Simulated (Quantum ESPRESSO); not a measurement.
Some values are withheld and marked by numbers in brackets.

## KMgF3 (Pm-3m): Raman and infrared activity

Symmetry: Pm-3m, No. 221, cubic system. The conventional cell has a = 3.907 Å, b = 3.907 Å, c = 3.907 Å, α = 90.00°, β = 90.00°, γ = 90.00°. K has 12 F at 2.76 Å nearest. Nearest to Mg lie 6 F at 1.95 Å. Nearest to F lie 2 Mg at 1.95 Å and 4 K at 2.76 Å. Farther neighbours and most contacts between anions are not listed.

```
CELL_PARAMETERS angstrom
3.90693 0.00000 0.00000
0.00000 3.90693 0.00000
0.00000 0.00000 3.90693
ATOMIC_POSITIONS crystal
K 0.50000 0.50000 0.50000
Mg 0.00000 0.00000 0.00000
F 0.50000 0.00000 0.00000
F 0.00000 0.50000 0.00000
F 0.00000 0.00000 0.50000
```

```
method                                                                 : DFT LDA, scalar-relativistic, plane waves, PseudoDojo norm-conserving pseudopotentials
program                                                                : Quantum ESPRESSO 8.0 development, patched
settings of one run                                                    : cutoff 84 Ry, 8×8×8 k-mesh, fixed occupations, response threshold 1.00e-18, field response on, Raman on, q point (0, 0, 0)
notes                                                                  : These are harmonic frequencies at zero temperature: anharmonic shifts and linewidths and thermal expansion are left out.
space group after relaxation                                           : Pm-3m
volume per atom                                                        : 11.9 Å³
gap on the k-mesh                                                      : 7.47 eV
highest optical zone-centre mode (no LO-TO term)                       : [1]
lowest optical zone-centre mode                                        : 155.5 cm⁻¹
highest mode moved by the LO-TO term                                   : 598.9 cm⁻¹
mean high-frequency dielectric constant                                : 2.16
largest Born charge in size (third of the trace)                       : 1.99 e
mean static dielectric constant                                        : 6.64
imaginary optical modes at the zone centre (no q mesh in this session) : none
```

### CdF2 (Fm-3m): third-order response

It takes space group Fm-3m (No. 225, cubic). The conventional cell has a = 5.298 Å, b = 5.298 Å, c = 5.298 Å, α = 90.00°, β = 90.00°, γ = 90.00°. Nearest to Cd lie 8 F at 2.29 Å. Nearest to F lie 4 Cd at 2.29 Å. Farther neighbours and most contacts between anions are not listed.

```
method                                                                 : DFT LDA, scalar-relativistic, plane waves, PseudoDojo norm-conserving pseudopotentials
program                                                                : Quantum ESPRESSO 8.0 development, patched
settings of one run                                                    : cutoff 102 Ry, 8×8×8 k-mesh, fixed occupations, response threshold 1.00e-18, field response on, Raman on, q point (0, 0, 0)
notes                                                                  : These are harmonic frequencies at zero temperature: anharmonic shifts and linewidths and thermal expansion are left out.
space group after relaxation                                           : Fm-3m
volume per atom                                                        : 12.4 Å³
gap on the k-mesh                                                      : 3.00 eV
highest optical zone-centre mode (no LO-TO term)                       : 318.7 cm⁻¹
lowest optical zone-centre mode                                        : [2]
highest mode moved by the LO-TO term                                   : 390.9 cm⁻¹
mean high-frequency dielectric constant                                : 2.92
largest Born charge in size (third of the trace)                       : 2.45 e
mean static dielectric constant                                        : 7.86
imaginary optical modes at the zone centre (no q mesh in this session) : none
```

**Question.** What are the withheld values?

[1] highest optical zone-centre mode (no LO-TO term) (KMgF3): 516.2 cm⁻¹. No mode is Raman active in this structure; the strongest infrared line lies at 516 cm⁻¹.
[2] lowest optical zone-centre mode (CdF2): 238.2 cm⁻¹. The largest Raman activity of CdF2 (Fm-3m) lies at 319 cm⁻¹ and the strongest infrared line at 238 cm⁻¹ (transverse modes).

Measured cost of this study's runs, whether or not they are used above (LDA), on shared hosts:

| program | run | formula | atoms | k-mesh | cutoff | hardware | runs | wall time |
| --- | --- | --- | --- | --- | --- | --- | --- | --- |
| Quantum ESPRESSO's pw.x | SCF | CdF2 | 3 | 6×6×6 | 102 Ry | 4 MPI ranks of Intel Xeon at 2.70GHz | 1 | 7.3 s |
| Quantum ESPRESSO's pw.x | cell relaxation | CdF2 | 3 | 8×8×8 | 122 Ry | 4 MPI ranks of Intel Xeon at 2.70GHz | 1 | 1.8 min |
| Quantum ESPRESSO's pw.x | SCF | CdF2 | 3 | 8×8×8 | 102 Ry | 4 MPI ranks of Intel Xeon at 2.70GHz | 1 | 16 s |
| Quantum ESPRESSO's ph.x | phonons by linear response | CdF2 | 3 | 8×8×8 | 102 Ry | 4 MPI ranks of Intel Xeon at 2.70GHz | 1 | 23 min |
| Quantum ESPRESSO's dynmat.x | zone-centre modes, IR and Raman | CdF2 | 3 | 8×8×8 | 102 Ry | 1 thread of Intel Xeon at 2.70GHz | 3 | 0.64 to 0.72 s each |
| Quantum ESPRESSO's dynmat.x | zone-centre modes, IR and Raman (altered settings) | CdF2 | 3 | 8×8×8 | 102 Ry | 1 thread of Intel Xeon at 2.70GHz | 1 | 0.71 s |
| Quantum ESPRESSO's pw.x | SCF | KMgF3 | 5 | 4×4×4 | 84 Ry | 4 MPI ranks of Intel Xeon at 2.70GHz | 1 | 8.2 s |
| Quantum ESPRESSO's pw.x | cell relaxation | KMgF3 | 5 | 6×6×6 | 101 Ry | 4 MPI ranks of Intel Xeon at 2.70GHz | 1 | 73 s |
| Quantum ESPRESSO's pw.x | SCF | KMgF3 | 5 | 8×8×8 | 84 Ry | 4 MPI ranks of Intel Xeon at 2.70GHz | 1 | 31 s |
| Quantum ESPRESSO's ph.x | phonons by linear response | KMgF3 | 5 | 8×8×8 | 84 Ry | 4 MPI ranks of Intel Xeon at 2.70GHz | 1 | 35 min |
| Quantum ESPRESSO's dynmat.x | zone-centre modes, IR and Raman | KMgF3 | 5 | 8×8×8 | 84 Ry | 1 thread of Intel Xeon at 2.70GHz | 3 | 0.65 to 0.78 s each |
| Quantum ESPRESSO's dynmat.x | zone-centre modes, IR and Raman (altered settings) | KMgF3 | 5 | 8×8×8 | 84 Ry | 1 thread of Intel Xeon at 2.70GHz | 1 | 0.67 s |

Each time is that of one step. Some steps read the files of earlier runs, which need not all be listed here.

[Host names and launcher messages were left out of these logs when they were recorded.]

[Logs are printed without paths, hosts, clocks, repeated set-up lines and the standing remarks that a program may print on its own settings, such as how far it seeks lower states.]

[Hosts, paths, dates, database ids (printed as entryN), source tags and the programs' standing remarks are cut or masked in the printed files.]
